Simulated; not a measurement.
# Formation energy and levels of the vacancy V_O (site 1) in B2O3 (Cmc2_1)

Charge states of V_O (site 1) in B2O3 (Cmc2_1), set against the band edges. Model: a cell of 40 host atoms with 1 O taken out.

Program: an electronic-structure code. Level of theory: place-levels on HSE06 runs: charge-transition levels and formation energies with image-charge correction and potential alignment at the atomic sites. Results are calculated unless marked as measured.

Report form: the programs' logs are mostly left out.

## Step 1: Set-up

The cell holds 39 atoms: 16 B and 23 O. Cell: a = 6.203 Å, b = 8.851 Å, c = 9.090 Å, α = 40.4°, β = 67.7°, γ = 71.9°. It derives from B2O3 (space group Cmc2_1). Nearest the centre at fractional (0.622, 0.378, 0.622): B8 at 1.38 Å, B10 at 1.38 Å, O30 at 2.37 Å, O35 at 2.37 Å, O34 at 2.41 Å, O28 at 2.41 Å, O25 at 2.44 Å, O37 at 2.44 Å.

The host's dielectric constants go in as inputs: (3.12, 2.97, 3.02) for the electrons alone, (6.32, 6.24, 6.26) with the ions, from a response run on this crystal (DFPT, PBEsol) at that run's own cell.

The cell's shortest repeat is 6.2 Å.

## Step 2: The runs of each charge state

Levels follow from differences of total energies between charge states.

The cell holds 1 electron fewer than the neutral one, with a uniform background that keeps it neutral on the whole. The electron count is odd, so at least one spin is unpaired; this run locks the moment at 1 μB.

One state's input; the others differ in charge, spin, start and seed, and in occupations where the table says so.

The input, qp1_M1.ideal/input.yaml:

```yaml
crystal:
  lattice:
    - [0.0, -4.62425029, -4.13440522]
    - [7.82613652, 0.0, -4.13440522]
    - [7.82613652, -4.62425029, 0.0]
  atoms:
    - { symbol: B, position: [0.05418, 0.378129, 0.287008] }
    - { symbol: B, position: [0.05418, 0.378129, 0.787008] }
    - { symbol: B, position: [0.55418, 0.878129, 0.287008] }
    - { symbol: B, position: [0.55418, 0.878129, 0.787008] }
    - { symbol: B, position: [0.128129, 0.80418, 0.030683] }
    - { symbol: B, position: [0.128129, 0.80418, 0.530683] }
    - { symbol: B, position: [0.628129, 0.30418, 0.030683] }
    - { symbol: B, position: [0.628129, 0.30418, 0.530683] }
[... 28 atom lines left out ...]
    - { symbol: O, position: [0.251141, 0.330254, 0.379151] }
    - { symbol: O, position: [0.251141, 0.330254, 0.879151] }
    - { symbol: O, position: [0.751141, 0.830254, 0.379151] }
    - { symbol: O, position: [0.751141, 0.830254, 0.879151] }
  supercell: [1, 1, 1]
  defects: [{ vacancy: 23 }]
total_charge: 1
basis:
  ecutwfc: 420
  xc_grid: 2
hamiltonian:
  xc: pbesol
kpoints:
  mp_grid: { grid: [1, 1, 1] }
magnetization:
  spin_polarized: true
  initial_magnetization: 1
  spin_locking: { lock_magnetization: hard }
scf:
  occupations: { method: fermi_dirac, width: 0.01 }
  max_iter: 80
output:
  forces: true
  charged_corrections:
    epsilon: [3.12, 2.97, 3.02]
    static_epsilon: [6.32, 6.24, 6.26]
    defect_position: [0.622402, 0.377588, 0.622412]
  eigenvalues: true
checkpoint:
  write: "../qp1_M1.ideal.run"
  compress: false
  write_wavefunctions: false
  write_every: 100000
```

Command:

```bash
$ dft run input.yaml --threads 4 --pin off --max-ram 9420MiB --backend cpu --events-out ev --progress --plain --runs-dir out
```

Exact exchange opens the gap and lessens the self-interaction that spreads bound carriers; this run is a single point, since a relaxation would cost many times more.

The run of this state that the levels use, under HSE06:

The input, qp1_M1.hyb/input.yaml:

```yaml
crystal:
  checkpoint: "../qp1_M1.relax.run"
  host: checkpoint
total_charge: 1
basis:
  ecutwfc: 420
  xc_grid: 2
hamiltonian:
  xc: hse06
kpoints:
  mp_grid: { grid: [1, 1, 1] }
magnetization:
  spin_polarized: true
  initial_magnetization: 1
  spin_locking: { lock_magnetization: hard }
scf:
  occupations: { method: fixed }
  max_iter: 80
output:
  forces: true
  charged_corrections:
    epsilon: [3.12, 2.97, 3.02]
    static_epsilon: [6.32, 6.24, 6.26]
    defect_position: [0.622402, 0.377588, 0.622412]
  eigenvalues: true
  eigenstates: { localisation: true }
  populations: true
  efg: {}
  write_density: true
  write_potential: true
  volumetric_format: npy
checkpoint:
  read: "../qp1_M1.relax.run"
  write: "../qp1_M1.hyb.run"
  compress: false
  write_wavefunctions: false
  write_every: 100000
```

First single points under PBEsol at the zone centre alone; times on 4 threads of Arm Neoverse V1, shared host:

```
charge  moment (μB)  occupations    outcome   time
     0            0  fermi-dirac  converged  1.4 s
    +1            1  fermi-dirac  converged  3.6 s
    +2            0  fermi-dirac  converged  1.7 s
```

Relaxations under PBEsol at the zone centre alone; times on 4 threads of Arm Neoverse V1, shared host:

```
charge  moment (μB)  occupations    outcome  steps  largest displacement against the far atoms (Å)   time
     0            0        fixed  converged      5                                            0.23  5.4 s
    +1            1        fixed  converged      6                                            0.18   12 s
    +2            0        fixed  converged      7                                            0.56  7.9 s
```

Single points under HSE06 at the zone centre alone; times on 4 threads of Arm Neoverse V1, shared host:

```
charge  moment (μB)  occupations    outcome  time
     0            0        fixed  converged  15 s
    +1            1        fixed  converged  43 s
    +2            0        fixed  converged  15 s
```

Distances (Å) from the ideal centre to the nearest atoms after relaxation with PBEsol:

```
charge  moment (μB)      1.      2.      3.      4.      5.      6.
     0            0  B 1.18  B 1.19  O 2.19  O 2.20  O 2.37  O 2.38
    +1            1  B 1.56  B 1.56  O 2.28  O 2.29  O 2.40  O 2.40
    +2            0  B 1.94  B 1.94  O 2.33  O 2.33  O 2.40  O 2.40
```

## Step 3: place-levels, PBEsol, the zone centre alone

The input, levels.relax.yaml:

```yaml
host:
  run: host.relax.run
states: [q0.relax.run, qp1_M1.relax.run, qp2.relax.run]
chemical_potentials:
  O:
    energy: -558.282649
    dataset: "<sha256 of the dataset>"
```

Command:

```bash
$ dft place-levels levels.relax.yaml -- --threads 4 --pin off --max-ram 9420MiB
```

The job ended after 0.1 s (4 threads of Arm Neoverse V1, shared host).

Under PBEsol the gap is 8.41 eV, (+2/+1) 2.89, (+1/0) 1.84 eV; the steps are inverted, so the lowest state changes at (+2/0) 2.37 eV.

## Step 4: Placing the levels, PBEsol, one point at (¼, ¼, ¼)

The energy is taken again at one point at (¼, ¼, ¼), on the same structure.

qp1_M1.quarter/input.yaml, as its differences from qp1_M1.hyb/input.yaml of step 2:

```diff
@@ -8,5 +8,5 @@
 hamiltonian:
-  xc: hse06
+  xc: pbesol
 kpoints:
-  mp_grid: { grid: [1, 1, 1] }
+  mp_grid: { grid: [1, 1, 1], shift: [0.25, 0.25, 0.25] }
 magnetization:
@@ -33,3 +33,3 @@
   read: "../qp1_M1.relax.run"
-  write: "../qp1_M1.hyb.run"
+  write: "../qp1_M1.quarter.run"
   compress: false
```

Run time: 9.2 s. Hardware: 4 threads; peak memory 0.77 GiB.

The input, levels.quarter.yaml:

```yaml
host:
  run: host.quarter.run
states: [q0.quarter.run, qp1_M1.quarter.run, qp2.quarter.run]
geometry_from:
  q0.quarter.run: q0.relax.run
  qp1_M1.quarter.run: qp1_M1.relax.run
  qp2.quarter.run: qp2.relax.run
  host.quarter.run: host.relax.run
chemical_potentials:
  O:
    energy: -558.282649
    dataset: "<sha256 of the dataset>"
```

Command:

```bash
$ dft place-levels levels.quarter.yaml -- --threads 4 --pin off --max-ram 9420MiB
```

Run time: 0.18 s. Hardware: 4 threads.

Under PBEsol the gap is 8.41 eV, (+2/+1) 2.94, (+1/0) 1.90 eV; the steps are inverted, so the lowest state changes at (+2/0) 2.42 eV; the stage before (PBEsol, at other k-points) gave a gap of 8.41 eV and levels within 0.05 eV of these.

## Step 5: What a wrong or other choice does

In this try the input is made faulty on purpose, to show what that does.

A choice is tested by changing it alone.

levels.quarter.try.yaml is levels.quarter.yaml with these lines changed:

```diff
+epsilon: 1.0001
+static_epsilon: 1.0001
```

Command:

```bash
$ dft place-levels levels.quarter.try.yaml -- --threads 4 --pin off --max-ram 9420MiB
```

Wall time 0.17 s (4 threads of Arm Neoverse V1, shared host).

The change: no screening of the image charge.

Levels in eV above the valence top; the changed ones are not the defect's:

```
           gap (eV)  (+2/+1)  (+1/0)
  changed      8.41    -1.70    0.21
as set up      8.41     2.94    1.90
```

The largest shift is 4.64 eV, band-filling terms included.

## Step 6: Levels against the band edges, PBEsol, a 2×2×2 shifted mesh

The energy is taken again at a 2×2×2 shifted mesh, on the same structure.

The input, qp1_M1.mesh/input.yaml:

```yaml
crystal:
  checkpoint: "../qp1_M1.relax.run"
  host: checkpoint
total_charge: 1
basis:
  ecutwfc: 420
  xc_grid: 2
hamiltonian:
  xc: pbesol
kpoints:
  mp_grid: { grid: [2, 2, 2], shift: [0.5, 0.5, 0.5] }
magnetization:
  spin_polarized: true
  initial_magnetization: 1
  spin_locking: { lock_magnetization: hard }
scf:
  occupations: { method: fixed }
  max_iter: 80
output:
  forces: true
  charged_corrections:
    epsilon: [3.12, 2.97, 3.02]
    static_epsilon: [6.32, 6.24, 6.26]
    defect_position: [0.622402, 0.377588, 0.622412]
  eigenvalues: true
checkpoint:
  read: "../qp1_M1.relax.run"
  write: "../qp1_M1.mesh.run"
  compress: false
  write_wavefunctions: false
  write_every: 100000
```

Wall time 16 s (4 threads); peak memory 1.1 GiB; 62 s of CPU time.

The input, levels.mesh.yaml:

```yaml
host:
  run: host.mesh.run
states: [q0.mesh.run, qp1_M1.mesh.run, qp2.mesh.run]
geometry_from:
  q0.mesh.run: q0.relax.run
  qp1_M1.mesh.run: qp1_M1.relax.run
  qp2.mesh.run: qp2.relax.run
  host.mesh.run: host.relax.run
chemical_potentials:
  O:
    energy: -558.282649
    dataset: "<sha256 of the dataset>"
```

Command:

```bash
$ dft place-levels levels.mesh.yaml -- --threads 4 --pin off --max-ram 9420MiB
```

Run time: 0.18 s. Hardware: 4 threads.

Under PBEsol the gap is 8.42 eV, (+2/+1) 3.02, (+1/0) 1.95 eV; the steps are inverted, so the lowest state changes at (+2/0) 2.49 eV.

## Step 7: Another choice

levels.mesh.try.yaml is levels.mesh.yaml with these lines changed:

```diff
+epsilon: [3.12, 2.97, 3.02]
+static_epsilon: [3.12, 2.97, 3.02]
```

Command:

```bash
$ dft place-levels levels.mesh.try.yaml -- --threads 4 --pin off --max-ram 9420MiB
```

Wall time 0.17 s (4 threads of Arm Neoverse V1, shared host).

The change: the electronic dielectric constant for relaxed ions.

Levels in eV above the valence top; the changed ones are not the defect's:

```
           gap (eV)  (+2/+1)  (+1/0)
  changed      8.42     1.98    1.61
as set up      8.42     3.02    1.95
```

The largest shift is 1.04 eV.

## Step 8: Placing the levels, PBEsol, a 2×2×2 Γ-centred mesh

The energy is taken again at a 2×2×2 Γ-centred mesh, on the same structure.

qp1_M1.mesh0/input.yaml, as its differences from qp1_M1.mesh/input.yaml of step 6:

```diff
@@ -10,3 +10,3 @@
 kpoints:
-  mp_grid: { grid: [2, 2, 2], shift: [0.5, 0.5, 0.5] }
+  mp_grid: { grid: [2, 2, 2] }
 magnetization:
@@ -27,3 +27,3 @@
   read: "../qp1_M1.relax.run"
-  write: "../qp1_M1.mesh.run"
+  write: "../qp1_M1.mesh0.run"
   compress: false
```

Run time: 14 s. Hardware: 4 threads; peak memory 1.4 GiB; 53 s of CPU time.

The input, levels.mesh0.yaml:

```yaml
host:
  run: host.mesh0.run
states: [q0.mesh0.run, qp1_M1.mesh0.run, qp2.mesh0.run]
geometry_from:
  q0.mesh0.run: q0.relax.run
  qp1_M1.mesh0.run: qp1_M1.relax.run
  qp2.mesh0.run: qp2.relax.run
  host.mesh0.run: host.relax.run
chemical_potentials:
  O:
    energy: -558.282649
    dataset: "<sha256 of the dataset>"
```

Command:

```bash
$ dft place-levels levels.mesh0.yaml -- --threads 4 --pin off --max-ram 9420MiB
```

It took 0.19 s on 4 threads.

Under PBEsol the gap is 8.42 eV, (+2/+1) 3.02, (+1/0) 1.95 eV; the steps are inverted, so the lowest state changes at (+2/0) 2.49 eV.

## Step 9: What a wrong or other choice does

levels.mesh0.try.yaml is levels.mesh0.yaml with these lines changed:

```diff
+epsilon: 500.0
+static_epsilon: 500.0
```

Command:

```bash
$ dft place-levels levels.mesh0.try.yaml -- --threads 4 --pin off --max-ram 9420MiB
```

Elapsed: 0.18 s, on 4 threads of Arm Neoverse V1, shared host.

The change: a very large dielectric constant, which removes the point-charge term and changes the alignment.

Levels in eV above the valence top; the changed ones are not the defect's:

```
           gap (eV)  (+2/+1)  (+1/0)
  changed      8.42     3.97    2.27
as set up      8.42     3.02    1.95
```

The largest shift is 0.95 eV.

## Step 10: Placing the levels, PBEsol, a 3×3×3 Γ-centred mesh

The energy is taken again at a 3×3×3 Γ-centred mesh, on the same structure.

qp1_M1.mesh3/input.yaml, as its differences from qp1_M1.mesh0/input.yaml of step 8:

```diff
@@ -10,3 +10,3 @@
 kpoints:
-  mp_grid: { grid: [2, 2, 2] }
+  mp_grid: { grid: [3, 3, 3] }
 magnetization:
@@ -27,3 +27,3 @@
   read: "../qp1_M1.relax.run"
-  write: "../qp1_M1.mesh0.run"
+  write: "../qp1_M1.mesh3.run"
   compress: false
```

Wall time 52 s (4 threads); peak memory 1.6 GiB.

The input, levels.mesh3.yaml:

```yaml
host:
  run: host.mesh3.run
states: [q0.mesh3.run, qp1_M1.mesh3.run, qp2.mesh3.run]
geometry_from:
  q0.mesh3.run: q0.relax.run
  qp1_M1.mesh3.run: qp1_M1.relax.run
  qp2.mesh3.run: qp2.relax.run
  host.mesh3.run: host.relax.run
chemical_potentials:
  O:
    energy: -558.282649
    dataset: "<sha256 of the dataset>"
```

Command:

```bash
$ dft place-levels levels.mesh3.yaml -- --threads 4 --pin off --max-ram 9420MiB
```

Run time: 0.2 s. Hardware: 4 threads.

Under PBEsol the gap is 8.42 eV, (+2/+1) 3.02, (+1/0) 1.95 eV; the steps are inverted, so the lowest state changes at (+2/0) 2.49 eV.

## Step 11: place-levels, HSE06

A charged cell interacts with its images and the background, and its potential has another zero than the host's. place-levels removes the first by a point-charge model, screened by the static dielectric constant since the ions have relaxed around the charge, and the second by comparing potentials at atoms far from the defect.

The host is a run of the defect-free crystal in the same cutoffs, grids and k-points, so that basis and sampling errors cancel in part in the differences. The host is run in a cell of 20 atoms on a matching mesh. Its band edges are searched through the zone by a band path, so the gap is smaller than, or equal to, that on the mesh. Chemical potentials are energies per atom of O (O2 molecule), run with the same functional and cutoff.

The input, levels.hyb.yaml:

```yaml
host:
  run: host.hyb.run
states: [q0.hyb.run, qp1_M1.hyb.run, qp2.hyb.run]
geometry_from:
  q0.hyb.run: q0.relax.run
  qp1_M1.hyb.run: qp1_M1.relax.run
  qp2.hyb.run: qp2.relax.run
  host.hyb.run: host.relax.run
chemical_potentials:
  O:
    energy: -564.676429
    dataset: "<sha256 of the dataset>"
```

Command:

```bash
$ dft place-levels levels.hyb.yaml -- --threads 4 --pin off --max-ram 9420MiB
```

The job ended after 0.2 s (4 threads).

Under HSE06 the gap is 10.61 eV, (+2/+1) 4.33, (+1/0) 3.19 eV; the steps are inverted, so the lowest state changes at (+2/0) 3.76 eV; the stage before (PBEsol, at other k-points) gave a gap of 8.42 eV and levels within 1.31 eV of these.

(Continued in part 2 of 2.)

[Logs are printed without paths, hosts, clocks, repeated set-up lines and the standing remarks that a program may print on its own settings, such as how far it seeks lower states.]

[Hosts, paths, dates, database ids (printed as entryN), source tags and the programs' standing remarks are cut or masked in the printed files.]

[Where a table of states has a column of steps, it counts the stored structures, which are thinned; the runs took as many ionic steps or more.]

[A defect's name tells the site on which it was built; relaxed atoms can leave that site.]

[For some hosts the program warned that the k-mesh of the response run may be too coarse for force constants and the static dielectric constant; such warnings are not shown here.]
